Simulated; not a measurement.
## C127N (N_C): charge-transition level (+1/0) of N_C above the valence top against share of exact exchange, fitted and tested on a withheld row

System: C127N (N_C), 127 C and 1 N in the cell. Cell as run: a = 10.052, b = 10.052, c = 10.052 Å, angles 60.0, 60.0, 60.0°, 128 atoms. From the study “How the gap and the level of N_C in C (Fd-3m) follow the exchange fraction”.

Method: plane-wave PAW DFT; relaxations with PBEsol, then single points with PBEsol and PBE0 form with several shares of exact exchange, on supercells at fixed charge in a uniform background. Settings shared by all rows: PAW set soft 1. The atoms were held at the semilocal structure, so a distortion that exact exchange would bring is missing. Only the charges 0 and +1 were run, each from one start, so (+1/0) need not be a change between stable states.

One row a share; atoms held at the PBEsol structures; a 2×2×2 shifted mesh.

Computed values, one withheld:

```tsv
share of exact exchange	charge-transition level (+1/0) of N_C above the valence top (eV)
0.1	3.231
0.2	3.620
0.25	?
0.3	4.013
0.4	4.411
```

**Question.** Fit the rows given and predict the charge-transition level (+1/0) of N_C above the valence top at share of exact exchange = 0.25.

**Law.** With the atoms held, the exchange term enters the Hamiltonian in proportion to its share α and the orbitals change little, so a charge-transition level of a localised state, formed from total energies and counted from the valence top, moves nearly on a straight line in α. In symbols, E = c0 + c1 α, with charge-transition level (+1/0) of N_C above the valence top in eV.

**Fit.** Least squares on 4 rows: the means are 0.25 for α and 3.81875 for the value; the sums about the means are Sxx = 0.05 and Sxy = 0.19665. So c1 = Sxy/Sxx = 3.933 and c0 = 3.81875 − c1 × 0.25 = 2.8355.

```tsv
share of exact exchange	α	computed	fit	computed − fit
0.1	0.1	3.231	3.2288	0.0022
0.2	0.2	3.620	3.6221	-0.0021
0.3	0.3	4.013	4.0154	-0.0024
0.4	0.4	4.411	4.4087	0.0023
```

The slope is 0.393 eV for each 0.1 of exact exchange.

**Prediction.** At share of exact exchange = 0.25, α = 0.25, so the law predicts 3.8188 eV. The computed value is 3.816 eV, 0.0028 below the prediction (0.1 % of it). The row lies between fitted rows, so this is an interpolation. The miss is about equal to the rms residual of the fit, 0.0023.

Wall times in the study that this comes from, which may hold more runs than are used here, on shared hosts:

| run | level | formula | atoms | charge | k-mesh | cutoff | hardware | runs | wall time |
| --- | --- | --- | --- | --- | --- | --- | --- | --- | --- |
| SCF and fields at the nuclei, from a saved state | PBE0-type hybrid, spin-polarised | C127N | 128 | 0 | 2×2×2 | 420 eV | 1 × NVIDIA GB200 (shared by up to 2 runs) with 32 threads of Arm Neoverse V2 | 3 | 39 to 45 s each |
| SCF, from a saved state | PBE0-type hybrid | C127N | 128 | +1 | 2×2×2 | 420 eV | 1 × NVIDIA GB200 (shared by up to 2 runs) with 32 threads of Arm Neoverse V2 | 3 | 20 to 24 s each |
| SCF and bands | PBE0-type hybrid | C | 2 | 0 | 8×8×8 | 420 eV | 1 × NVIDIA GB200 (shared by up to 2 runs) with 32 threads of Arm Neoverse V2 | 3 | 34 to 42 s each |
| place-levels (post-processing) | PBE0-type hybrid | C127N | 128 | 0 | – | – | 32 threads of Arm Neoverse V2 | 1 | 0.23 s |

Each time is that of one step. Some steps read the files of earlier runs, which need not all be listed here.

[Logs are printed without paths, hosts, clocks, repeated set-up lines and the standing remarks that a program may print on its own settings, such as how far it seeks lower states.]

[Hosts, paths, dates, database ids (printed as entryN), source tags and the programs' standing remarks are cut or masked in the printed files.]
